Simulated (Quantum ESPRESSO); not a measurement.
# Band extrema and thermoelectric coefficients of AlP, part 3 of 6

Wanted: the gap, valleys, effective masses and constant-relaxation-time transport of AlP.

Quantum ESPRESSO 7.5; DFT LDA, scalar-relativistic, plane waves, PseudoDojo norm-conserving pseudopotentials.

So far, gap on the ground-state mesh (eV): step 2 (a first look on a coarse mesh) 1.81; step 3 (relaxation) 1.83. The relaxed cell has a = 3.830, c = 6.290 Å (conventional setting).

## (4) Ground state

The self-consistent density of the unstrained cell, on which its band runs build.

File scf.in:

```
&control
   calculation = 'scf'
   prefix = 'x'
   outdir = './tmp'
   pseudo_dir = './pseudo'
   tprnfor = .true.
   tstress = .true.
/
&system
   ibrav = 0
   nat = 4
   ntyp = 2
   ecutwfc = 48.0
   occupations = 'fixed'
   nbnd = 10
/
&electrons
   conv_thr = 1.0d-12
   mixing_beta = 0.7
   electron_maxstep = 100
/
ATOMIC_SPECIES
 Al     26.9815  Al.upf
 P      30.9738  P.upf
CELL_PARAMETERS angstrom
     3.829680231    0.000000000    0.000000000
    -1.914840115    3.316600368    0.000000000
     0.000000000    0.000000000    6.289820807
ATOMIC_POSITIONS crystal
 Al     0.333333333   0.666666667   0.000130265
 Al     0.666666667   0.333333333   0.500130265
 P      0.333333333   0.666666667   0.374869735
 P      0.666666667   0.333333333   0.874869735
K_POINTS automatic
 9 9 4 0 0 0
```

Started as:

```console
OMP_NUM_THREADS=1 mpirun -n 4 pw.x -nk 4 -in scf.in > scf.out
```

What it wrote:

```text
[banner, memory and clock lines left out]
Program PWSCF v.7.5

     Message from routine setup:
     using ibrav=0 with symmetry is DISCOURAGED, use correct ibrav instead

     G-vector sticks info

     bravais-lattice index     =            0
     lattice parameter (alat)  =       7.2370  a.u.
     unit-cell volume          =     539.1263 (a.u.)^3
     number of atoms/cell      =            4
     number of atomic types    =            2
     number of electrons       =        16.00
     number of Kohn-Sham states=           10
     kinetic-energy cutoff     =      48.0000  Ry
     charge density cutoff     =     192.0000  Ry
     scf convergence threshold =      1.0E-12
     mixing beta               =       0.7000
     number of iterations used =            8  plain     mixing
     Exchange-correlation= SLA  PW   NOGX NOGC
                           (   1   4   0   0   0   0   0)

     celldm(1)=   7.237047  celldm(2)=   0.000000  celldm(3)=   0.000000
     celldm(4)=   0.000000  celldm(5)=   0.000000  celldm(6)=   0.000000

     crystal axes: (cart. coord. in units of alat)
               a(1) = (   1.000000   0.000000   0.000000 )
               a(2) = (  -0.500000   0.866025   0.000000 )
               a(3) = (   0.000000   0.000000   1.642388 )

     reciprocal axes: (cart. coord. in units 2 pi/alat)
               b(1) = (  1.000000  0.577350 -0.000000 )
               b(2) = (  0.000000  1.154701  0.000000 )
               b(3) = (  0.000000 -0.000000  0.608870 )

     PseudoPot. # 1 for Al read from file:
     ./pseudo/Al.upf
     Pseudo is Norm-conserving + core correction, Zval =  3.0
     Using radial grid of 1854 points,  6 beta functions with:
                l(1) =   0
                l(2) =   0
                l(3) =   1
                l(4) =   1
                l(5) =   2
                l(6) =   2

     PseudoPot. # 2 for P  read from file:
     ./pseudo/P.upf
     Pseudo is Norm-conserving + core correction, Zval =  5.0
     Using radial grid of 1298 points,  6 beta functions with:
                l(1) =   0
                l(2) =   0
                l(3) =   1
                l(4) =   1
                l(5) =   2
                l(6) =   2

     atomic species   valence    mass     pseudopotential
     Al                3.00    26.98150     Al( 1.00)
     P                 5.00    30.97380     P ( 1.00)

     12 Sym. Ops. (no inversion) found ( 6 have fractional translation)

   Cartesian axes

     site n.     atom                  positions (alat units)
         1        Al     tau(   1) = (  -0.0000000   0.5773503   0.0002139  )
         2        Al     tau(   2) = (   0.5000000   0.2886751   0.8214079  )
         3        P      tau(   3) = (  -0.0000000   0.5773503   0.6156815  )
         4        P      tau(   4) = (   0.5000000   0.2886751   1.4368755  )

     number of k points=    36
                       cart. coord. in units 2pi/alat
        k(    1) = (   0.0000000   0.0000000   0.0000000), wk =   0.0061728
        k(    2) = (   0.0000000   0.0000000   0.1522174), wk =   0.0123457
        k(    3) = (   0.0000000   0.0000000  -0.3044348), wk =   0.0061728
        k(    4) = (   0.0000000   0.1283001   0.0000000), wk =   0.0370370
        k(    5) = (   0.0000000   0.1283001   0.1522174), wk =   0.0740741
        k(    6) = (   0.0000000   0.1283001  -0.3044348), wk =   0.0370370
        k(    7) = (   0.0000000   0.2566001   0.0000000), wk =   0.0370370
        k(    8) = (   0.0000000   0.2566001   0.1522174), wk =   0.0740741
        k(    9) = (   0.0000000   0.2566001  -0.3044348), wk =   0.0370370
        k(   10) = (   0.0000000   0.3849002   0.0000000), wk =   0.0370370
        k(   11) = (   0.0000000   0.3849002   0.1522174), wk =   0.0740741
        k(   12) = (   0.0000000   0.3849002  -0.3044348), wk =   0.0370370
        k(   13) = (   0.0000000   0.5132002   0.0000000), wk =   0.0370370
        k(   14) = (   0.0000000   0.5132002   0.1522174), wk =   0.0740741
        k(   15) = (   0.0000000   0.5132002  -0.3044348), wk =   0.0370370
        k(   16) = (   0.1111111   0.1924501   0.0000000), wk =   0.0370370
[...]
k(   29) = (   0.2222222   0.3849002   0.1522174), wk =   0.0740741
        k(   30) = (   0.2222222   0.3849002  -0.3044348), wk =   0.0370370
        k(   31) = (   0.2222222   0.5132002   0.0000000), wk =   0.0740741
        k(   32) = (   0.2222222   0.5132002   0.1522174), wk =   0.1481481
        k(   33) = (   0.2222222   0.5132002  -0.3044348), wk =   0.0740741
        k(   34) = (   0.3333333   0.5773503   0.0000000), wk =   0.0123457
        k(   35) = (   0.3333333   0.5773503   0.1522174), wk =   0.0246914
        k(   36) = (   0.3333333   0.5773503  -0.3044348), wk =   0.0123457

     Dense  grid:    24185 G-vectors     FFT dimensions: (  32,  32,  54)

     Initial potential from superposition of free atoms

     starting charge      15.9954, renormalised to      16.0000
     Starting wfcs are   16 randomized atomic wfcs

     per-process dynamical memory:    22.4 Mb

     Self-consistent Calculation

     iteration #  1     ecut=    48.00 Ry     beta= 0.70
     Davidson diagonalization with overlap
     ethr =  1.00E-02,  avg # of iterations =  3.9

     total energy              =     -37.39955437 Ry
     estimated scf accuracy    <       0.18417311 Ry

     iteration #  2     ecut=    48.00 Ry     beta= 0.70
     Davidson diagonalization with overlap
     ethr =  1.15E-03,  avg # of iterations =  2.2

     total energy              =     -37.44487471 Ry
     estimated scf accuracy    <       0.02159450 Ry

     iteration #  3     ecut=    48.00 Ry     beta= 0.70
     Davidson diagonalization with overlap
     ethr =  1.35E-04,  avg # of iterations =  5.2

     total energy              =     -37.44759139 Ry
     estimated scf accuracy    <       0.00110202 Ry

     iteration #  4     ecut=    48.00 Ry     beta= 0.70
     Davidson diagonalization with overlap
     ethr =  6.89E-06,  avg # of iterations =  7.8

     total energy              =     -37.44795783 Ry
     estimated scf accuracy    <       0.00031565 Ry

     iteration #  5     ecut=    48.00 Ry     beta= 0.70
     Davidson diagonalization with overlap
     ethr =  1.97E-06,  avg # of iterations =  2.8

     total energy              =     -37.44801185 Ry
     estimated scf accuracy    <       0.00000249 Ry

     iteration #  6     ecut=    48.00 Ry     beta= 0.70
     Davidson diagonalization with overlap
     ethr =  1.55E-08,  avg # of iterations =  6.2

     total energy              =     -37.44801889 Ry
     estimated scf accuracy    <       0.00001059 Ry

[...]
estimated scf accuracy    <       0.00000003 Ry

     iteration # 11     ecut=    48.00 Ry     beta= 0.70
     Davidson diagonalization with overlap
     ethr =  1.46E-10,  avg # of iterations =  2.0

     total energy              =     -37.44801784 Ry
     estimated scf accuracy    <          4.0E-09 Ry

     iteration # 12     ecut=    48.00 Ry     beta= 0.70
     Davidson diagonalization with overlap
     ethr =  2.53E-11,  avg # of iterations =  1.2

     total energy              =     -37.44801784 Ry
     estimated scf accuracy    <          6.7E-10 Ry

     iteration # 13     ecut=    48.00 Ry     beta= 0.70
     Davidson diagonalization with overlap
     ethr =  4.21E-12,  avg # of iterations =  2.0

     total energy              =     -37.44801784 Ry
     estimated scf accuracy    <          3.9E-11 Ry

     iteration # 14     ecut=    48.00 Ry     beta= 0.70
     Davidson diagonalization with overlap
     ethr =  2.46E-13,  avg # of iterations =  3.7

     total energy              =     -37.44801784 Ry
     estimated scf accuracy    <          3.3E-12 Ry

     iteration # 15     ecut=    48.00 Ry     beta= 0.70
     Davidson diagonalization with overlap
     ethr =  1.00E-13,  avg # of iterations =  1.2

     total energy              =     -37.44801784 Ry
     estimated scf accuracy    <          1.4E-11 Ry

     iteration # 16     ecut=    48.00 Ry     beta= 0.70
     Davidson diagonalization with overlap
     ethr =  1.00E-13,  avg # of iterations =  1.0

     total energy              =     -37.44801784 Ry
     estimated scf accuracy    <          3.9E-12 Ry

     iteration # 17     ecut=    48.00 Ry     beta= 0.70
     Davidson diagonalization with overlap
     ethr =  1.00E-13,  avg # of iterations =  1.4

     End of self-consistent calculation

          k = 0.0000 0.0000 0.0000 (  3009 PWs)   bands (ev):

    -6.6171  -4.8783  -0.6619   4.1687   4.1687   4.9972   5.1218   5.1218
     7.4686   8.3797

          k = 0.0000 0.0000 0.1522 (  2978 PWs)   bands (ev):

    -6.4402  -5.2658   0.0712   3.7356   4.2864   4.2864   4.9553   4.9553
     7.6863   9.0180

          k = 0.0000 0.0000-0.3044 (  3002 PWs)   bands (ev):

    -5.9412  -5.9412   1.7476   1.7476   4.5970   4.5970   4.5970   4.5970
     8.2989   8.2989

          k = 0.0000 0.1283 0.0000 (  3002 PWs)   bands (ev):

    -6.4925  -4.7838  -0.5508   3.3133   3.9437   4.3464   4.8876   5.0170
     8.0790   8.8518

          k = 0.0000 0.1283 0.1522 (  2995 PWs)   bands (ev):

    -6.3175  -5.1613   0.1516   3.4219   3.5267   4.0711   4.5289   4.8201
     8.2288   9.0906

          k = 0.0000 0.1283-0.3044 (  3012 PWs)   bands (ev):

    -5.8248  -5.8248   1.7313   1.7313   3.9337   3.9337   4.4126   4.4126
     8.7488   8.7488

          k = 0.0000 0.2566 0.0000 (  3016 PWs)   bands (ev):

    -6.1323  -4.5329  -0.2606   1.9263   2.9524   3.5005   4.5028   4.7373
     7.8007   9.2367

          k = 0.0000 0.2566 0.1522 (  3022 PWs)   bands (ev):

    -5.9641  -4.8745   0.2839   2.1827   2.4434   3.6407   4.2388   4.4975
     7.7533   8.9398

          k = 0.0000 0.2566-0.3044 (  3022 PWs)   bands (ev):

    -5.4942  -5.4942   1.3648   1.3648   3.1504   3.1504   4.0231   4.0231
     8.2237   8.2237

          k = 0.0000 0.3849 0.0000 (  3038 PWs)   bands (ev):

    -5.5907  -4.2536  -0.1048   1.0879   1.6427   3.1129   3.8322   4.4429
     7.2631   8.7967

          k = 0.0000 0.3849 0.1522 (  3025 PWs)   bands (ev):

    -5.4387  -4.5120  -0.0281   1.0961   1.8165   3.2603   3.9989   4.1779
     7.2519   8.0348

          k = 0.0000 0.3849-0.3044 (  3032 PWs)   bands (ev):

    -5.0247  -5.0247   0.3977   0.3977   3.1584   3.1584   3.6656   3.6656
     7.6309   7.6309

          k = 0.0000 0.5132 0.0000 (  3042 PWs)   bands (ev):

    -5.0424  -4.1797  -0.3616   0.6577   1.3905   2.8991   3.1238   4.2681
     6.9514   8.4434

          k = 0.0000 0.5132 0.1522 (  3029 PWs)   bands (ev):

    -4.9229  -4.3069  -0.5198   0.2028   2.1152   3.0495   3.6139   3.9924
     7.1165   7.4258

          k = 0.0000 0.5132-0.3044 (  3026 PWs)   bands (ev):

    -4.6205  -4.6205  -0.3805  -0.3805   3.3734   3.3734   3.4644   3.4644
     7.3367   7.3367

          k = 0.1111 0.1925 0.0000 (  3020 PWs)   bands (ev):

    -6.2497  -4.6102  -0.3468   2.3969   3.1225   3.7290   4.6549   4.6650
     8.6478   8.9204

          k = 0.1111 0.1925 0.1522 (  3020 PWs)   bands (ev):

[...]
k = 0.1111 0.1925-0.3044 (  3008 PWs)   bands (ev):

[...]
k = 0.1111 0.3208 0.0000 (  3031 PWs)   bands (ev):

[...]
k = 0.1111 0.3208 0.1522 (  3027 PWs)   bands (ev):

[...]
k = 0.1111 0.3208-0.3044 (  3028 PWs)   bands (ev):

[...]
k = 0.1111 0.4491 0.0000 (  3021 PWs)   bands (ev):

[...]
k = 0.1111 0.4491 0.1522 (  3032 PWs)   bands (ev):

[...]
k = 0.1111 0.4491-0.3044 (  3044 PWs)   bands (ev):

[...]
k = 0.1111 0.5774 0.0000 (  3034 PWs)   bands (ev):

[...]
k = 0.1111 0.5774 0.1522 (  3038 PWs)   bands (ev):

[...]
k = 0.1111 0.5774-0.3044 (  3022 PWs)   bands (ev):

[...]
k = 0.2222 0.3849 0.0000 (  3018 PWs)   bands (ev):

[...]
k = 0.2222 0.3849 0.1522 (  3036 PWs)   bands (ev):

    -5.1524  -4.3542  -0.0470   0.8192   2.0754   2.1417   3.0957   3.9849
     8.4475   8.5764

          k = 0.2222 0.3849-0.3044 (  3032 PWs)   bands (ev):

    -4.7842  -4.7842   0.2246   0.2246   2.4583   2.4583   3.5072   3.5072
     8.3782   8.3782

          k = 0.2222 0.5132 0.0000 (  3029 PWs)   bands (ev):

    -4.7712  -4.1710  -0.0034   0.6418   1.3560   1.9105   2.9576   2.9931
     7.4991   9.5548

          k = 0.2222 0.5132 0.1522 (  3027 PWs)   bands (ev):

    -4.6752  -4.2429  -0.2409   0.2402   1.4863   2.5632   2.6861   3.5667
     8.0411   8.9420

          k = 0.2222 0.5132-0.3044 (  3048 PWs)   bands (ev):

    -4.4479  -4.4479  -0.2408  -0.2408   1.9550   1.9550   3.7467   3.7467
     8.0791   8.0791

          k = 0.3333 0.5774 0.0000 (  3012 PWs)   bands (ev):

    -4.3805  -4.3805   0.3943   0.3943   0.8550   2.4212   2.4212   2.5876
     7.1570  11.2550

          k = 0.3333 0.5774 0.1522 (  3051 PWs)   bands (ev):

    -4.3525  -4.3525   0.0151   0.0151   1.0313   2.2031   3.1273   3.1273
     7.9379   9.2950

          k = 0.3333 0.5774-0.3044 (  3042 PWs)   bands (ev):

    -4.3234  -4.3234  -0.2604  -0.2604   1.5293   1.5293   3.8495   3.8495
     8.1365   8.1365

     highest occupied, lowest unoccupied level (ev):     5.1218    6.9514

!    total energy              =     -37.44801784 Ry
     estimated scf accuracy    <          1.8E-13 Ry

     The total energy is the sum of the following terms:
     one-electron contribution =       6.66759688 Ry
     hartree contribution      =       3.65882898 Ry
     xc contribution           =     -12.72288780 Ry
     ewald contribution        =     -35.05155589 Ry

     convergence has been achieved in  17 iterations

     Forces acting on atoms (cartesian axes, Ry/au):

     atom    1 type  1   force =     0.00000000    0.00000000    0.00000830
     atom    2 type  1   force =     0.00000000   -0.00000000    0.00000830
     atom    3 type  2   force =     0.00000000   -0.00000000   -0.00000830
     atom    4 type  2   force =     0.00000000    0.00000000   -0.00000830

     Total force =     0.000017     Total SCF correction =     0.000000

     Computing stress (Cartesian axis) and pressure

          total   stress  (Ry/bohr**3)                   (kbar)     P=       -0.01
  -0.00000038   0.00000000   0.00000000           -0.06        0.00        0.00
   0.00000000  -0.00000038   0.00000000            0.00       -0.06        0.00
   0.00000000   0.00000000   0.00000045            0.00        0.00        0.07

     XML data file, charge density, pseudopotentials, collected wavefunctions
```

Run time: 8.2 s. Hardware: 4 MPI ranks of Arm Neoverse V1, shared host; peak memory 0.08 GiB.

At this level the gap is 1.83 eV on the k-mesh of the self-consistent run, which can miss the band edges.

[end of part 3 of 6]

[Launcher and loader lines and one remark on files are left out of these logs.]

[Logs are printed without paths, hosts, clocks, repeated set-up lines and the standing remarks that a program may print on its own settings, such as how far it seeks lower states.]

[Hosts, paths, dates, database ids (printed as entryN), source tags and the programs' standing remarks are cut or masked in the printed files.]
